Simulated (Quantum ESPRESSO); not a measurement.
# NbC (Fm-3m): coupling and resistivity with EPW, part 2 of 5

Wanted: λ, Tc and ρ(T) of NbC (Fm-3m) from Quantum ESPRESSO and EPW.

Quantum ESPRESSO 7.5; DFT PBE, scalar-relativistic, plane waves, PseudoDojo 0.4.1 norm-conserving pseudopotentials.

So far. Step 2 (Relaxation): The volume ends at 11.29 Å³ an atom, +1.2 % from the start. Step 3 (Ground state): The Fermi level lies at 18.75 eV and the pressure is 0.022 GPa.

## Step 4: Phonons on the coarse mesh

ph.x gives the dynamical matrices and the changes of the potential on a coarse q mesh, which EPW interpolates.

ph.in reads:

```
phonons
 &inputph
    prefix='x',
    outdir='./tmp',
    tr2_ph=1.0d-14,
    fildyn='x.dyn',
    fildvscf='dvscf',
    ldisp=.true.,
    nq1=3,
    nq2=3,
    nq3=3,
    alpha_mix(1)=0.5,
    amass(1)=92.9064,
    amass(2)=12.011,
 /
```

Launch:

```sh
$ OMP_NUM_THREADS=1 mpirun -n 8 ph.x -nk 8 -in ph.in > ph.out
```

Output:

```text
[banner, memory and clock lines left out]
Program PHONON v.7.5

     ./tmp/x.save/

     IMPORTANT: XC functional enforced from input :
     Exchange-correlation= PBE
                           (   1   4   3   4   0   0   0)
     Any further DFT definition will be discarded
     Please, verify this is what you really want

     G-vector sticks info

     Reading collected, re-writing distributed wavefunctions in ./tmp/

     Dynamical matrices for ( 3, 3, 3)  uniform grid of q-points
     (   4 q-points):
       N         xq(1)         xq(2)         xq(3)
       1   0.000000000   0.000000000   0.000000000
       2   0.235702260   0.235702260  -0.235702260
       3   0.471404521   0.000000000  -0.000000000
       4  -0.000000000  -0.471404521   0.471404521

     Number and degeneracy of irreps per q-point
       N         xq(1)         xq(2)         xq(3)   N irreps
       1   0.000000000   0.000000000   0.000000000       2
        3   3
       2   0.235702260   0.235702260  -0.235702260       4
        1   1   2   2
       3   0.471404521   0.000000000  -0.000000000       4
        1   1   2   2
       4  -0.000000000  -0.471404521   0.471404521       6
     No degeneracy

     Saving dvscf to file. Distribute only q points, not irreducible representations.

     Calculation of q =    0.0000000   0.0000000   0.0000000

Possibly too few bands at point    1   0.00000   0.00000   0.00000

     phonons

     bravais-lattice index     =            0
     lattice parameter (alat)  =       5.9949  a.u.
     unit-cell volume          =     152.3489 (a.u.)^3
     number of atoms/cell      =            2
     number of atomic types    =            2
     kinetic-energy cut-off    =      82.0000  Ry
     charge density cut-off    =     328.0000  Ry
     convergence threshold     =      1.0E-14
     beta                      =       0.5000
     number of iterations used =            4
     Exchange-correlation= PBE
                           (   1   4   3   4   0   0   0)

     celldm(1)=    5.99494  celldm(2)=    0.00000  celldm(3)=    0.00000
     celldm(4)=    0.00000  celldm(5)=    0.00000  celldm(6)=    0.00000

     crystal axes: (cart. coord. in units of alat)
               a(1) = (  0.0000  0.7071  0.7071 )
               a(2) = (  0.7071  0.0000  0.7071 )
               a(3) = (  0.7071  0.7071  0.0000 )

     reciprocal axes: (cart. coord. in units 2 pi/alat)
               b(1) = ( -0.7071  0.7071  0.7071 )
               b(2) = (  0.7071 -0.7071  0.7071 )
               b(3) = (  0.7071  0.7071 -0.7071 )

     Atoms inside the unit cell:

     Cartesian axes

     site n.  atom      mass           positions (alat units)
        1  Nb     92.9064   tau(    1) = (    0.00000    0.00000    0.00000  )
        2  C      12.0110   tau(    2) = (    0.70711    0.70711    0.70711  )

     Computing dynamical matrix for
                    q = (   0.0000000   0.0000000   0.0000000 )

     49 Sym.Ops. (with q -> -q+G )

     G cutoff =  298.5957  (  15353 G-vectors)     FFT grid: ( 36, 36, 36)

     number of k points=    35  Marzari-Vanderbilt smearing, width (Ry)=  0.0200

     PseudoPot. # 1 for Nb read from file:
     ./pseudo/Nb.upf
     Pseudo is Norm-conserving + core correction, Zval = 13.0
     Using radial grid of 1680 points,  6 beta functions with:
                l(1) =   0
                l(2) =   0
                l(3) =   1
                l(4) =   1
                l(5) =   2
                l(6) =   2

     PseudoPot. # 2 for C  read from file:
     ./pseudo/C.upf
     Pseudo is Norm-conserving + core correction, Zval =  4.0
     Using radial grid of 1248 points,  4 beta functions with:
                l(1) =   0
                l(2) =   0
                l(3) =   1
                l(4) =   1

     Mode symmetry, O_h (m-3m)  point group:

     Atomic displacements:
     There are    2 irreducible representations

     Representation     1      3 modes -  To be done

     Representation     2      3 modes -  To be done

     Alpha used in Ewald sum =   2.8000

     Representation #   1 modes #   1   2   3

     Self-consistent Calculation

     Pert. #  1: Fermi energy shift (Ry) =    -9.4243E-28     4.6628E-37
     Pert. #  2: Fermi energy shift (Ry) =     2.0868E-27     5.0938E-38
     Pert. #  3: Fermi energy shift (Ry) =    -1.2117E-27    -1.0971E-37

      thresh= 1.000E-02 alpha_mix =  0.500 |ddv_scf|^2 =  2.116E-07

     Pert. #  1: Fermi energy shift (Ry) =     2.1272E-26     2.4489E-40
     Pert. #  2: Fermi energy shift (Ry) =     1.7502E-26     4.2857E-39
     Pert. #  3: Fermi energy shift (Ry) =     2.6926E-28    -3.6734E-40

      thresh= 4.600E-05 alpha_mix =  0.500 |ddv_scf|^2 =  7.431E-09

     Pert. #  1: Fermi energy shift (Ry) =     2.3224E-27     3.6734E-40
     Pert. #  2: Fermi energy shift (Ry) =    -6.5633E-28     7.9591E-40
     Pert. #  3: Fermi energy shift (Ry) =    -1.1107E-27    -2.7551E-40

      thresh= 8.620E-06 alpha_mix =  0.500 |ddv_scf|^2 =  3.047E-10

     Pert. #  1: Fermi energy shift (Ry) =    -9.3401E-28     0.0000E+00
     Pert. #  2: Fermi energy shift (Ry) =     4.6658E-27    -1.1479E-40
     Pert. #  3: Fermi energy shift (Ry) =    -4.2073E-28     8.4183E-41

      thresh= 1.745E-06 alpha_mix =  0.500 |ddv_scf|^2 =  2.024E-11

     Pert. #  1: Fermi energy shift (Ry) =     2.3561E-28    -5.7397E-42
     Pert. #  2: Fermi energy shift (Ry) =    -2.5244E-28    -2.4872E-41
     Pert. #  3: Fermi energy shift (Ry) =    -2.5244E-28     1.7219E-41

      thresh= 4.499E-07 alpha_mix =  0.500 |ddv_scf|^2 =  1.130E-13

     Pert. #  1: Fermi energy shift (Ry) =    -3.9717E-27     2.5829E-41
[...]
thresh= 3.362E-08 alpha_mix =  0.500 |ddv_scf|^2 =  1.260E-15

     End of self-consistent calculation

     Convergence has been achieved

     Representation #   2 modes #   4   5   6

     Self-consistent Calculation

[...]
thresh= 1.000E-02 alpha_mix =  0.500 |ddv_scf|^2 =  2.179E-06

[...]
thresh= 1.476E-04 alpha_mix =  0.500 |ddv_scf|^2 =  3.547E-08

[...]
thresh= 1.883E-05 alpha_mix =  0.500 |ddv_scf|^2 =  2.939E-09

[...]
Pert. #  2: Fermi energy shift (Ry) =     2.4234E-27     2.2959E-41
     Pert. #  3: Fermi energy shift (Ry) =     5.3853E-27    -3.0612E-41

      thresh= 5.421E-06 alpha_mix =  0.500 |ddv_scf|^2 =  1.064E-11

     Pert. #  1: Fermi energy shift (Ry) =    -6.4623E-27     9.5662E-43
     Pert. #  2: Fermi energy shift (Ry) =     1.1309E-26     2.8699E-42
     Pert. #  3: Fermi energy shift (Ry) =     6.4623E-27    -2.8699E-42

[...]
b(1) = ( -0.707107  0.707107  0.707107 )
               b(2) = (  0.707107 -0.707107  0.707107 )
               b(3) = (  0.707107  0.707107 -0.707107 )

     PseudoPot. # 1 for Nb read from file:
     ./pseudo/Nb.upf
     Pseudo is Norm-conserving + core correction, Zval = 13.0
     Using radial grid of 1680 points,  6 beta functions with:
                l(1) =   0
                l(2) =   0
                l(3) =   1
                l(4) =   1
                l(5) =   2
                l(6) =   2

     PseudoPot. # 2 for C  read from file:
     ./pseudo/C.upf
     Pseudo is Norm-conserving + core correction, Zval =  4.0
     Using radial grid of 1248 points,  4 beta functions with:
[...]
atomic species   valence    mass     pseudopotential
     Nb               13.00    92.90640     Nb( 1.00)
     C                 4.00    12.01100     C ( 1.00)

     48 Sym. Ops., with inversion, found

   Cartesian axes

     site n.     atom                  positions (alat units)
         1        Nb     tau(   1) = (   0.0000000   0.0000000   0.0000000  )
         2        C      tau(   2) = (   0.7071068   0.7071068   0.7071068  )

     number of k points=   450  Marzari-Vanderbilt smearing, width (Ry)=  0.0200

     Number of k-points >= 100: set verbosity='high' to print them.

     Dense  grid:    15353 G-vectors     FFT dimensions: (  36,  36,  36)

     The potential is recalculated from file :
     ./tmp/_ph0/x.q_4/x.save/charge-density

     Starting wfcs are   14 atomic wfcs

     Band Structure Calculation
     Davidson diagonalization with overlap

     ethr =  5.88E-11,  avg # of iterations = 13.3

     End of band structure calculation

     Number of k-points >= 100: set verbosity='high' to print the bands.

     the Fermi energy is    18.7484 ev

     Writing config to output data dir ./tmp/_ph0/x.q_4/x.save/ :
     XML data file

Possibly too few bands at point    1   0.00000   0.00000   0.00000

     phonons

     bravais-lattice index     =            0
     lattice parameter (alat)  =       5.9949  a.u.
     unit-cell volume          =     152.3489 (a.u.)^3
     number of atoms/cell      =            2
     number of atomic types    =            2
     kinetic-energy cut-off    =      82.0000  Ry
     charge density cut-off    =     328.0000  Ry
     convergence threshold     =      1.0E-14
     beta                      =       0.5000
     number of iterations used =            4
     Exchange-correlation= PBE
                           (   1   4   3   4   0   0   0)

     celldm(1)=    5.99494  celldm(2)=    0.00000  celldm(3)=    0.00000
     celldm(4)=    0.00000  celldm(5)=    0.00000  celldm(6)=    0.00000

     crystal axes: (cart. coord. in units of alat)
               a(1) = (  0.0000  0.7071  0.7071 )
               a(2) = (  0.7071  0.0000  0.7071 )
               a(3) = (  0.7071  0.7071  0.0000 )

     reciprocal axes: (cart. coord. in units 2 pi/alat)
               b(1) = ( -0.7071  0.7071  0.7071 )
               b(2) = (  0.7071 -0.7071  0.7071 )
               b(3) = (  0.7071  0.7071 -0.7071 )

     Atoms inside the unit cell:

     Cartesian axes

     site n.  atom      mass           positions (alat units)
        1  Nb     92.9064   tau(    1) = (    0.00000    0.00000    0.00000  )
        2  C      12.0110   tau(    2) = (    0.70711    0.70711    0.70711  )

     Computing dynamical matrix for
                    q = (  -0.0000000  -0.4714045   0.4714045 )

      4 Sym.Ops. (no q -> -q+G )

     G cutoff =  298.5957  (  15353 G-vectors)     FFT grid: ( 36, 36, 36)

     number of k points=   450  Marzari-Vanderbilt smearing, width (Ry)=  0.0200

     PseudoPot. # 1 for Nb read from file:
     ./pseudo/Nb.upf
     Pseudo is Norm-conserving + core correction, Zval = 13.0
     Using radial grid of 1680 points,  6 beta functions with:
[...]
l(3) =   1
                l(4) =   1
                l(5) =   2
                l(6) =   2

     PseudoPot. # 2 for C  read from file:
     ./pseudo/C.upf
     Pseudo is Norm-conserving + core correction, Zval =  4.0
     Using radial grid of 1248 points,  4 beta functions with:
                l(1) =   0
                l(2) =   0
                l(3) =   1
                l(4) =   1

     Mode symmetry, C_2v (mm2)  point group:

     Atomic displacements:
     There are    6 irreducible representations

     Representation     1      1 modes -  To be done

     Representation     2      1 modes -  To be done

     Representation     3      1 modes -  To be done

     Representation     4      1 modes -  To be done

     Representation     5      1 modes -  To be done

     Representation     6      1 modes -  To be done

     Alpha used in Ewald sum =   2.8000

     Representation #   1 mode #   1

     Self-consistent Calculation

[...]
End of self-consistent calculation

     Convergence has been achieved

     Representation #   2 mode #   2

     Self-consistent Calculation

[...]
End of self-consistent calculation

     Convergence has been achieved

     Representation #   3 mode #   3

     Self-consistent Calculation

[...]
End of self-consistent calculation

     Convergence has been achieved

     Representation #   4 mode #   4

     Self-consistent Calculation

[...]
End of self-consistent calculation

     Convergence has been achieved

     Representation #   5 mode #   5

     Self-consistent Calculation

[...]
End of self-consistent calculation

     Convergence has been achieved

     Representation #   6 mode #   6

     Self-consistent Calculation

      thresh= 1.000E-02 alpha_mix =  0.500 |ddv_scf|^2 =  1.704E-04

      thresh= 1.305E-03 alpha_mix =  0.500 |ddv_scf|^2 =  1.680E-05

      thresh= 4.099E-04 alpha_mix =  0.500 |ddv_scf|^2 =  5.527E-08

      thresh= 2.351E-05 alpha_mix =  0.500 |ddv_scf|^2 =  7.382E-10

      thresh= 2.717E-06 alpha_mix =  0.500 |ddv_scf|^2 =  3.079E-11

      thresh= 5.549E-07 alpha_mix =  0.500 |ddv_scf|^2 =  2.458E-12

      thresh= 1.568E-07 alpha_mix =  0.500 |ddv_scf|^2 =  5.330E-14

      thresh= 2.309E-08 alpha_mix =  0.500 |ddv_scf|^2 =  9.358E-16

     End of self-consistent calculation

     Convergence has been achieved

     Number of q in the star =   12
     List of q in the star:
          1  -0.000000000  -0.471404521   0.471404521
          2  -0.000000000   0.471404521   0.471404521
          3  -0.000000000  -0.471404521  -0.471404521
          4   0.471404521   0.471404521  -0.000000000
          5  -0.471404521   0.471404521   0.000000000
          6   0.471404521  -0.471404521   0.000000000
          7  -0.471404521  -0.471404521  -0.000000000
          8   0.000000000   0.471404521  -0.471404521
          9   0.471404521  -0.000000000  -0.471404521
         10   0.471404521  -0.000000000   0.471404521
         11  -0.471404521   0.000000000  -0.471404521
         12  -0.471404521  -0.000000000   0.471404521

     Diagonalizing the dynamical matrix

     q = (   -0.000000000  -0.471404521   0.471404521 )

 **************************************************************************
     freq (    1) =       4.327464 [THz] =     144.348657 [cm-1]
     freq (    2) =       5.678898 [THz] =     189.427640 [cm-1]
     freq (    3) =       6.705644 [THz] =     223.676214 [cm-1]
     freq (    4) =      16.197652 [THz] =     540.295523 [cm-1]
     freq (    5) =      17.419475 [THz] =     581.051152 [cm-1]
     freq (    6) =      17.637880 [THz] =     588.336347 [cm-1]
 **************************************************************************

     Mode symmetry, C_2v (mm2)  point group:

     freq (   1-   1) =        144.3  [cm-1]   --> B_1  D_3  S_3
     freq (   2-   2) =        189.4  [cm-1]   --> A_1  D_1  S_1
     freq (   3-   3) =        223.7  [cm-1]   --> B_2  D_4  S_4
     freq (   4-   4) =        540.3  [cm-1]   --> B_2  D_4  S_4
     freq (   5-   5) =        581.1  [cm-1]   --> B_1  D_3  S_3
     freq (   6-   6) =        588.3  [cm-1]   --> A_1  D_1  S_1
```

The job ended after 5.3 min (8 MPI ranks of Arm Neoverse V2, shared host).

This step gave:

| Property | Result |
| --- | --- |
| lowest frequency off the zone centre | 137.6 cm⁻¹ |
| largest magnitude of the acoustic modes at the zone centre, before the sum rule | 4.203 cm⁻¹ |

Frequencies at the irreducible wavevectors:

```
q1      q2       q3  star  mode 1 (cm⁻¹)  mode 2 (cm⁻¹)  mode 3 (cm⁻¹)  mode 4 (cm⁻¹)  mode 5 (cm⁻¹)  mode 6 (cm⁻¹)
 0       0        0     1            4.2            4.2            4.2          515.1          515.1          515.1
 0       0   0.3333     8          143.7          143.7          233.2          566.3          566.3          624.6
 0  0.3333   0.3333     6          137.6          180.6          180.6          515.2          515.2          561.7
 0  0.3333  -0.3333    12          144.3          189.4          223.7          540.3          581.1          588.3
```

The lowest mode off the zone centre lies at 138 cm⁻¹ and the highest of all solved modes at 625 cm⁻¹, so the solved wavevectors are stable. The acoustic modes at the centre lie within 4.2 cm⁻¹ of zero before the sum rule is imposed.

## Step 5: Bands for the check

Bands on a path serve later as the test of the Wannier interpolation; inside the frozen window, points that lie on the coarse mesh match by construction, and those between them test it.

bands.in reads:

```
 &control
    calculation='bands',
    prefix='x',
    outdir='./tmp',
    pseudo_dir='./pseudo',
    verbosity='high',
 /
 &system
    ibrav=0,
    nat=2,
    ntyp=2,
    ecutwfc=82.0,
    occupations='smearing',
    smearing='mv',
    degauss=0.02,
    nbnd=41,
 /
 &electrons
    conv_thr=1.0d-10,
 /
ATOMIC_SPECIES
 Nb     92.9064  Nb.upf
 C      12.0110  C.upf
CELL_PARAMETERS angstrom
     0.000000000    2.243214800    2.243214800
     2.243214800    0.000000000    2.243214800
     2.243214800    2.243214800    0.000000000
ATOMIC_POSITIONS crystal
 Nb     0.000000000   0.000000000   0.000000000
 C      0.500000000   0.500000000   0.500000000
K_POINTS crystal
38
 0.37500000 0.37500000 0.75000000 0.02631579
 0.34615385 0.34615385 0.69230769 0.02631579
 0.31730769 0.31730769 0.63461538 0.02631579
 0.28846154 0.28846154 0.57692308 0.02631579
[the list of k-points goes on]
```

Launch:

```sh
$ OMP_NUM_THREADS=1 mpirun -n 8 pw.x -nk 8 -in bands.in > bands.out
```

Output:

```text
[banner, memory and clock lines left out]
[...]
number of Kohn-Sham states=           41
```

The job ended after 4.8 s (8 MPI ranks).

## Step 6: States on the coarse mesh

Wannier functions need the states on a full uniform k mesh, and the couplings need it to be a multiple of the q mesh.

nscf.in reads:

```
 &control
    calculation='nscf',
    prefix='x',
    outdir='./tmp',
    pseudo_dir='./pseudo',
    verbosity='high',
 /
 &system
    ibrav=0,
    nat=2,
    ntyp=2,
    ecutwfc=82.0,
    occupations='smearing',
    smearing='mv',
    degauss=0.02,
    nbnd=41,
 /
 &electrons
    conv_thr=1.0d-11,
 /
ATOMIC_SPECIES
 Nb     92.9064  Nb.upf
 C      12.0110  C.upf
CELL_PARAMETERS angstrom
     0.000000000    2.243214800    2.243214800
     2.243214800    0.000000000    2.243214800
     2.243214800    2.243214800    0.000000000
ATOMIC_POSITIONS crystal
 Nb     0.000000000   0.000000000   0.000000000
 C      0.500000000   0.500000000   0.500000000
K_POINTS crystal
729
 0.00000000 0.00000000 0.00000000 0.00137174
 0.00000000 0.00000000 0.11111111 0.00137174
 0.00000000 0.00000000 0.22222222 0.00137174
 0.00000000 0.00000000 0.33333333 0.00137174
[the list of k-points goes on]
```

Launch:

```sh
$ OMP_NUM_THREADS=1 mpirun -n 8 pw.x -nk 8 -in nscf.in > nscf.out
```

Output:

```text
[banner, memory and clock lines left out]
[...]
number of Kohn-Sham states=           41
     the Fermi energy is    18.7484 ev
```

The job ended after 85 s (8 MPI ranks).

[end of part 2 of 5]

[The logs of pw.x and epw.x are selected lines.]

[Logs are printed without paths, hosts, clocks, repeated set-up lines and the standing remarks that a program may print on its own settings, such as how far it seeks lower states.]

[Hosts, paths, dates, database ids (printed as entryN), source tags and the programs' standing remarks are cut or masked in the printed files.]
